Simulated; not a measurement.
# Li_Ca in CaO (Fm-3m), charge +1, part 2 of 2

How does the lattice of CaO (Fm-3m) respond to Li_Ca at charge +1, and which states lie at the filling edge? The model is a cell of 54 host atoms with 1 Ca taken out and 1 Li put in.

Plane-wave PAW DFT, r2SCAN; relaxation and single points of a defect supercell at fixed charge in a uniform background.

So far: The starting structure; Relaxation, r2SCAN.

## Step 3: Single point

Level of this step: plane-wave PAW DFT, r2SCAN; single point of a charged defect supercell on the structure relaxed with r2SCAN; PAW set soft_1.

The relaxed structure is kept and the sampling changed to a 2×2×2 shifted mesh. This run also reports how far each state near the gap is spread, and the spin density at the nuclei.

The sampling is now a 2×2×2 shifted mesh.

Contents of qp1_M2.point/input.yaml:

```yaml
crystal:
  checkpoint: "../qp1_M2.relax.run"
  host: checkpoint
total_charge: 1
basis:
  ecutwfc: 500
  xc_grid: 2
hamiltonian:
  xc: r2scan
  pseudopotentials: { kind: paw, paw: { folder: soft_1 } }
kpoints:
  mp_grid: { grid: [2, 2, 2], shift: [0.5, 0.5, 0.5] }
magnetization:
  spin_polarized: true
  initial_magnetization: 2
  spin_locking: { lock_magnetization: hard }
scf:
  occupations: { method: fermi_dirac, width: 0.01 }
  max_iter: 60
output:
  forces: true
  eigenvalues: true
  charged_corrections:
    epsilon: 3.85
    static_epsilon: 16.67
    defect_position: [0.666667, 0.666667, 0.333333]
  eigenstates: { localisation: true }
  populations: true
  efg: {}
  band_densities: [{ bands: [v1, v1] }, { bands: [c1, c1] }]
  write_density: true
  write_potential: true
  volumetric_format: npy
  elf: true
checkpoint:
  read: "../qp1_M2.relax.run"
  write: "../qp1_M2.point.run"
  compress: false
  write_wavefunctions: false
  write_every: 100000
```

Run with:

```
> dft run input.yaml --threads 4 --pin off --max-ram 15073MiB --backend cpu --events-out ev --progress --plain --runs-dir out
```

Numbers of over 12 decimals in the logs are rounded to 6 here.

What it wrote:

```text
[...]
crystal.checkpoint: the structure is that of <dir>, a `relax` run, at its step 5: its result, under r2scan at a charge of 1 e; 54 atoms read, 0 with a starting moment; crystal.structure_sha256 for this input is
[...]
Crystal: 54 atoms, lattice volume = 744.345 Å³
Basis set: ecut = 500 eV, 18883 PW (Γ), exchange–correlation on 150×150×150 points (8 copies of the dense FFT grid, shifted against one another)
Bands: 267, of which v1, the nominal top of the filled ones, is band 212 counted from 1 (211 counted from 0)
Symmetry: 1 space group operations
[...]
k-points: 4 of 8 (time reversal used)
[...]
Stability of the state it starts from, as read at its close in the collinear treatment: not read, because the mixer in use, unlike msr1, does not test its closes by its own steps (another_mixer); its run was given moments
Starting moments: Σ|m| = 2 μB on 54 of 54 sites; this step starts from the density that it was given
[...]
SCF iter  12: F=-63026.184227 eV  HF=-63026.184227 eV  |F-HF|=3.06e-8  |Δ(HF+E_count)|=   6.46e-8  Δρ=1.20e-6 (↑1.13e-6 ↓1.20e-6)  dr2=1.89e-8  dr2_τ=7.09e-10  dr2_m=5.97e-10  M=2.000 μB ∫|m|=2.369 μB  ethr=2.36e-11  ⟨swp⟩=19.9  Hψ=15521  notcnv=0
SCF 1 converged in 12 iterations: F = -63026.184227 eV  dr2 = 1.89e-8
[...]
this state was not tested for a lower state beside it, because the mixer in use, unlike msr1, does not test its closes by its own steps (another_mixer; see scf.mixing.algorithm and scf.lower_state_search)
SCF converged after 12 iterations
Magnetization: 2.0000 μB (213.0000 up, 211.0000 down)
Absolute magnetization: 2.3697 μB (∫|ρ↑−ρ↓|, with the PAW one-centre terms)
[...]
Per-site moments (μB) at R_I (Å): [(-0.002314, 0.968363), (0.078151, 0.988284), (-0.00210576, 0.988621), [... 51 left out ...]
Free energy (F): -63026.184227 eV
[...]
Internal energy: -63026.179616 eV  (E = F + TS)
E sigma→0 (E₀):  -63026.181922 eV
Entropy (-TS):   -0.004612 eV (-0.085 meV/atom)
Fermi energy:    6.923482 (↑ 9.316589, ↓ 6.916022) eV
[...]
--- Forces (eV/Å), atoms counted from 1 ---
  atom   1  Ca    -0.00317498     0.00385790     0.01106822
  atom   2  O     -0.00855242    -0.00124992    -0.00107077
  [... 25 atoms left out ...]
  atom  28  O      0.00374407     0.01315127     0.01900346
  [... 3 atoms left out ...]
  atom  32  O     -0.00077682     0.00423131     0.00215089
  atom  33  Ca    -0.01128763    -0.00616484    -0.00828777
  atom  34  O     -0.01394596    -0.00068331    -0.00792968
  [... 9 atoms left out ...]
  atom  44  O      0.01467103     0.01453029     0.00154631
  atom  45  Ca    -0.00805298    -0.02395155    -0.02326245
  atom  46  O     -0.00972256    -0.02696310    -0.00283138
  [... 2 atoms left out ...]
  atom  49  Ca    -0.00427304    -0.02107750    -0.01243947
  atom  50  O     -0.01120805     0.00155261    -0.01695182
  atom  51  Li     0.00506881    -0.00187200    -0.00294484
  [... 3 atoms left out ...]
  max |Σ_I F_I| component: 5.27e-2 eV/Å
--- PAW observables at the nuclei: V_zz in 10²¹ V/m², potentials from the cell's mean, atoms counted from 1 ---
  [... 54 lines on atoms farther from the defect left out ...]
  atom  28  O  V_zz =    +1.942429   η = 0.0847   by run symmetry: allowed
            electrostatic potential = -624.309617 V   contact ρ = 2155.765627 e/Å³   contact ρ_s (e/Å³): all electrons +0.107225, valence +0.299569
  [... 6 lines on atoms farther from the defect left out ...]
  atom  32  O  V_zz =    +2.209025   η = 0.0642   by run symmetry: allowed
[...]
atom  33  Ca V_zz =    -0.155741   η = 0.7722   by run symmetry: allowed
[...]
atom  34  O  V_zz =    +1.440178   η = 0.1512   by run symmetry: allowed
[...]
atom  44  O  V_zz =    +2.442777   η = 0.0458   by run symmetry: allowed
[...]
atom  45  Ca V_zz =    -0.175536   η = 0.9915   by run symmetry: allowed
[...]
atom  46  O  V_zz =    +1.678754   η = 0.1145   by run symmetry: allowed
[...]
atom  49  Ca V_zz =    +0.211289   η = 0.7752   by run symmetry: allowed
[...]
atom  50  O  V_zz =    +1.965275   η = 0.0855   by run symmetry: allowed
[...]
atom  51  Li V_zz =    -0.015103   η = 0.3426   by run symmetry: allowed
[...]
--- Charged-cell corrections in eV (Makov–Payne, q = +1.000 e, ε = 3.850 of the electrons, 16.670 with the ions) ---
[...]
E_corr1          = +0.595995  (monopole, q²α_M/2εL)
  F Makov-Payne    = n/a  (the rows are of the electrons' constant alone; dft place-levels tells what screens the charge)
[...]
--- Band table (eV; the first three rows and the last of 8) ---
[...]
[... further k-points left out ...]
--- Löwdin populations: 54 sites ---
  site symbol       q [e]    m [muB]
     0     Ca      8.3302    -0.0037
     1      O      7.3217     0.0825
  [... 25 atoms left out ...]
    27      O      7.2895     0.1262
  [... 3 atoms left out ...]
    31      O      7.2839     0.1372
    32     Ca      8.3272    -0.0033
    33      O      7.3005     0.1062
  [... 9 atoms left out ...]
    43      O      7.2804     0.1449
    44     Ca      8.3271    -0.0034
    45      O      7.2957     0.1149
  [... 2 atoms left out ...]
    48     Ca      8.3270    -0.0034
    49      O      7.2900     0.1256
    50     Li      2.3180    -0.0082
  [... 3 atoms left out ...]
  spilling = 0.017634 (of n_electrons = 424.000000)
--- Band densities, each state counted as filled ---
  window                                       electrons  max residual (eV)  cut levels
  bands: [v1, v1]                    1.000000 + 1.000000             7.3e-5           2
  bands: [c1, c1]                    1.000000 + 1.000000             7.3e-5           2
```

It took 4.4 min on 4 threads of Intel Xeon Platinum 8259CL at 2.50GHz (Skylake/Cascade Lake), shared host; peak memory 5.3 GiB; 16 min of CPU time.

In the SCF lines HF is the Harris–Foulkes energy and dr2 the Hartree energy of the density residual, in eV; the loop may stop once dr2 is under the threshold and the program's other checks hold. Hψ counts applications of the Hamiltonian.

Under r2SCAN at a 2×2×2 shifted mesh the largest force component on this structure is 0.03 eV/Å.

States next to the filling edge at the first k-point, on the run's own zero (eigenstates.tsv). The participation number counts the atoms that a state is spread over, of 54; bands count from 0.

```tsv
spin	band	energy (eV)	occupation	participation	largest share on	share
down	205	6.751	1.00	25.8	O34	0.07
down	206	6.752	1.00	25.6	O50	0.07
down	207	6.770	1.00	22.3	O24	0.06
down	208	6.821	1.00	12.3	O44	0.18
down	209	6.822	1.00	12.3	O32	0.21
down	210	6.907	0.71	30.2	O50	0.05
down	211	7.068	0.00	28.2	O32	0.06
down	212	7.068	0.00	28.4	O28	0.06
down	213	11.959	0.00	44.1	Ca5	0.03
down	214	11.961	0.00	44.0	Ca35	0.03
down	215	11.961	0.00	43.9	Ca5	0.03
up	207	6.617	1.00	26.1	O22	0.05
up	208	6.623	1.00	28.4	O16	0.06
up	209	6.624	1.00	28.2	O26	0.05
up	210	6.766	1.00	29.6	O16	0.04
up	211	6.910	1.00	29.6	O10	0.04
up	212	6.911	1.00	29.6	O26	0.04
up	213	11.960	0.00	44.1	Ca5	0.03
up	214	11.962	0.00	43.9	Ca35	0.03
up	215	11.962	0.00	43.9	Ca5	0.03
up	216	12.445	0.00	42.9	Ca23	0.04
up	217	12.450	0.00	42.4	Ca23	0.04
```

Löwdin populations of the atoms near the centre, and their excess over far atoms of the same element, which can also hold differences between inequivalent host sites (the log counts sites from 0):

```tsv
atom	distance from the centre (Å)	electrons	excess
Li51	0.13	2.318	-
O34	2.41	7.301	-0.022
O46	2.44	7.296	-0.026
O28	2.44	7.290	-0.033
O50	2.45	7.290	-0.032
O32	2.45	7.284	-0.038
O44	2.48	7.280	-0.042
Ca33	3.34	8.327	-0.004
```

The largest moments in the atoms' spheres: O44 0.13, O32 0.13, O28 0.12, O50 0.12, O6 0.12, O46 0.11 μB.

Isotropic hyperfine couplings from the contact spin densities (Fermi contact term with core polarisation, no dipolar part), the largest:

```tsv
atom	isotope	distance from the centre (Å)	contact spin density (e/Å³)	A (MHz)
O44	17O	2.48	0.123	-5.5
O32	17O	2.45	0.117	-5.2
O6	17O	7.18	0.108	-4.9
O28	17O	2.44	0.107	-4.8
O50	17O	2.45	0.107	-4.8
O46	17O	2.44	0.0975	-4.4
O34	17O	2.41	0.0902	-4.1
O2	17O	5.36	0.0713	-3.2
O38	17O	5.36	0.0711	-3.2
O14	17O	5.36	0.0705	-3.2
```

Spin density in the ac plane at fractional y = 0.667, through the centre, with atoms of Ca and Li within 0.45 Å of it.

Ten even steps from '0' (-1.19 × 1e-3 e/Å³) to '9' (-0.13 × 1e-3 e/Å³), each cell a mean:
```
12687778744588777741158877874
66788888887889898876568988888
78877899878988899876788889988
78886789877888789876688878987
77898778877899878876689987888
88899888878899988887789988888
67888888646888889766778888875
25887777412587678742478777863
34787778734787767764478877885
77898888877998888778889889888
88888899777887789877888789988
78887789766787667765677777987
77998788876788656665578777898
88899888987788866776668877898
57777787556776656776766677886
15776677412675444660575456873
24787667622587544467775556775
77788888776787777544655578777
78988999878987789743454468976
67887789877887667753466546876
67898788877898777765578765777
78899888888899988887678877887
58888888656888889856776667885
03787788523687778720267656751
```
Columns run along a (10.2 Å), rows up along c (10.2 Å). Atoms in or near the plane, at fractional coordinates: Ca at (0.00, 0.00), Ca at (0.00, 0.33), Ca at (0.00, 0.67), Ca at (0.33, 0.00), Ca at (0.34, 0.33), Ca at (0.34, 0.66), Ca at (0.67, 0.00), Li at (0.66, 0.34), Ca at (0.67, 0.66).

Valence density in the ac plane at fractional y = 0.667, through the centre, with atoms of Ca and Li within 0.45 Å of it. It is the smooth field of the valence electrons, not physical close to the nuclei.

Values in e/Å³, 13 rows by 16 columns, each cell a mean:
```
3.7 1.3 0.1 0.1 0.8 3.6 2.6 0.3 0.1 0.3 2.4 3.4 0.7 0.1 0.1 1.6
0.2 0.2 0.1 0.1 0.1 0.2 0.3 0.1 0.1 0.1 0.1 0.3 0.2 0.1 0.1 0.1
0.1 0.1 0.1 0.1 0.2 0.1 0.1 0.1 0.1 0.2 0.2 0.1 0.1 0.1 0.2 0.2
2.3 0.3 0.1 0.2 2.1 3.0 0.7 0.1 0.1 1.3 3.3 1.2 0.1 0.1 0.7 3.2
5.2 1.5 0.1 0.1 1.5 5.3 3.1 0.3 0.1 0.8 4.5 4.3 0.6 0.1 0.3 2.9
0.9 0.6 0.1 0.1 0.1 0.8 1.0 0.2 0.1 0.1 0.5 1.1 0.4 0.1 0.1 0.2
0.1 0.1 0.1 0.1 0.1 0.1 0.1 0.1 0.1 0.1 0.1 0.1 0.1 0.1 0.1 0.1
0.9 0.1 0.1 0.2 1.4 1.6 0.3 0.1 0.0 0.1 1.0 0.1 0.1 0.1 0.6 1.9
5.0 1.0 0.1 0.1 2.2 5.7 2.6 0.2 0.0 0.1 4.2 2.3 0.0 0.1 0.5 4.3
2.3 1.0 0.1 0.1 0.3 1.8 1.9 0.3 0.1 0.1 0.1 0.2 0.0 0.1 0.1 0.7
0.1 0.1 0.1 0.1 0.1 0.1 0.1 0.1 0.1 0.1 0.1 0.0 0.0 0.1 0.1 0.1
0.3 0.1 0.1 0.2 0.7 0.5 0.1 0.1 0.1 0.6 0.8 0.2 0.1 0.1 0.4 0.9
4.0 0.6 0.1 0.2 2.8 4.9 1.4 0.1 0.1 1.5 5.1 2.9 0.3 0.1 0.8 4.5
```
Columns run along a (10.2 Å), rows up along c (10.2 Å). Atoms in or near the plane, at fractional coordinates: Ca at (0.00, 0.00), Ca at (0.00, 0.33), Ca at (0.00, 0.67), Ca at (0.33, 0.00), Ca at (0.34, 0.33), Ca at (0.34, 0.66), Ca at (0.67, 0.00), Li at (0.66, 0.34), Ca at (0.67, 0.66).

ELF in the ac plane at fractional y = 0.667, through the centre, with atoms of Ca and Li within 0.45 Å of it. It is the smooth field of the valence electrons, not physical close to the nuclei.

Values, 13 rows by 16 columns, each cell a mean:
```
0.82 0.66 0.07 0.08 0.40 0.80 0.81 0.23 0.07 0.20 0.71 0.83 0.47 0.05 0.11 0.59
0.18 0.17 0.04 0.15 0.09 0.14 0.25 0.07 0.10 0.14 0.07 0.21 0.12 0.06 0.16 0.07
0.07 0.13 0.10 0.05 0.17 0.10 0.09 0.14 0.04 0.14 0.14 0.06 0.15 0.06 0.11 0.20
0.69 0.20 0.08 0.18 0.78 0.76 0.36 0.09 0.08 0.67 0.80 0.52 0.11 0.06 0.45 0.82
0.82 0.66 0.06 0.07 0.61 0.81 0.81 0.21 0.04 0.42 0.81 0.83 0.40 0.04 0.19 0.75
0.47 0.42 0.06 0.16 0.11 0.40 0.55 0.17 0.11 0.12 0.29 0.55 0.30 0.07 0.16 0.16
0.04 0.09 0.06 0.06 0.08 0.04 0.06 0.07 0.06 0.11 0.05 0.06 0.09 0.04 0.07 0.07
0.43 0.12 0.11 0.16 0.66 0.59 0.20 0.13 0.08 0.06 0.31 0.08 0.15 0.06 0.41 0.69
0.81 0.50 0.04 0.10 0.73 0.80 0.76 0.15 0.04 0.07 0.80 0.59 0.03 0.04 0.37 0.82
0.73 0.59 0.07 0.12 0.19 0.62 0.74 0.24 0.08 0.11 0.06 0.13 0.02 0.11 0.10 0.38
0.06 0.08 0.04 0.10 0.08 0.04 0.09 0.05 0.06 0.09 0.04 0.06 0.08 0.05 0.09 0.05
0.22 0.13 0.12 0.11 0.43 0.31 0.10 0.16 0.06 0.39 0.45 0.14 0.13 0.05 0.30 0.49
0.80 0.34 0.05 0.19 0.81 0.81 0.57 0.07 0.06 0.66 0.82 0.76 0.19 0.04 0.47 0.83
```
Columns run along a (10.2 Å), rows up along c (10.2 Å). Atoms in or near the plane, at fractional coordinates: Ca at (0.00, 0.00), Ca at (0.00, 0.33), Ca at (0.00, 0.67), Ca at (0.33, 0.00), Ca at (0.34, 0.33), Ca at (0.34, 0.66), Ca at (0.67, 0.00), Li at (0.66, 0.34), Ca at (0.67, 0.66).

From the caveats of place-levels on the r2SCAN run of this state at a 2×2×2 shifted mesh, each cut to its opening words:

- charge +1 (2 μB): it parts from the run at its places by a charge that spreads by about 3.7 Å along one vector (1.4 Å or more is wide), by its potential at epsilon 3.85, taken [...]
- charge +1 (2 μB): its alignment with the host at atomic sites is doubtful: the cell is too small to show whether the defect's potential has decayed: take a larger one
- charge +1 (2 μB): flagged: stability check not made

## Step 4: Outcome

| Property | Result |
| --- | --- |
| charge | +1 |
| total moment | 2.00 μB, locked in the input |
| energy gained in the first finished relaxation of this state as set up | 0.74 eV, from the randomly displaced start |
| largest displacement from the ideal sites | 0.13 Å |
| neighbours of Li51 | O 2.30, O 2.37, O 2.45, O 2.45, O 2.52, O 2.58 Å |
| move of Li51 off its site | 0.13 Å |
| states at the filling edge | filled in part |
| largest moment in an atom's sphere | 0.13 μB on O44; 1 other comes within a tenth of that |

**Reading.** At charge +1 the cell relaxes by 0.74 eV from its start (a figure that depends in part on that start) in its first finished relaxation; after the last one (r2SCAN) atoms stand up to 0.13 Å from the ideal sites. place-levels (r2SCAN) holds charge +1 at 0 μB (lowest) and 2 μB (0.00 eV over the lowest), and puts (+1/0) at 0.00 eV (with band filling) above the valence top, with a gap of 4.20 eV. The energy fell by 0.739 eV from the randomly displaced start; against the sites as typed, Li51 ends farthest off, by 0.13 Å, once the mean shift is taken out. Under r2SCAN at a 2×2×2 shifted mesh, some levels at the filling edge are filled in part, under a smearing of 0.01 eV. Under r2SCAN the spin or a carrier reads as spread out; as far as it is, those hyperfine couplings shrink as the cell grows and aren't those of a centre alone. Limits: r2SCAN makes the gap too small and tends to spread out bound carriers.

[Logs are printed without paths, hosts, clocks, repeated set-up lines and the standing remarks that a program may print on its own settings, such as how far it seeks lower states.]

[Hosts, paths, dates, database ids (printed as entryN), source tags and the programs' standing remarks are cut or masked in the printed files.]

[A defect's name tells the site on which it was built; relaxed atoms can leave that site.]

[For some hosts the program warned that the k-mesh of the response run may be too coarse for force constants and the static dielectric constant; such warnings are not shown here.]
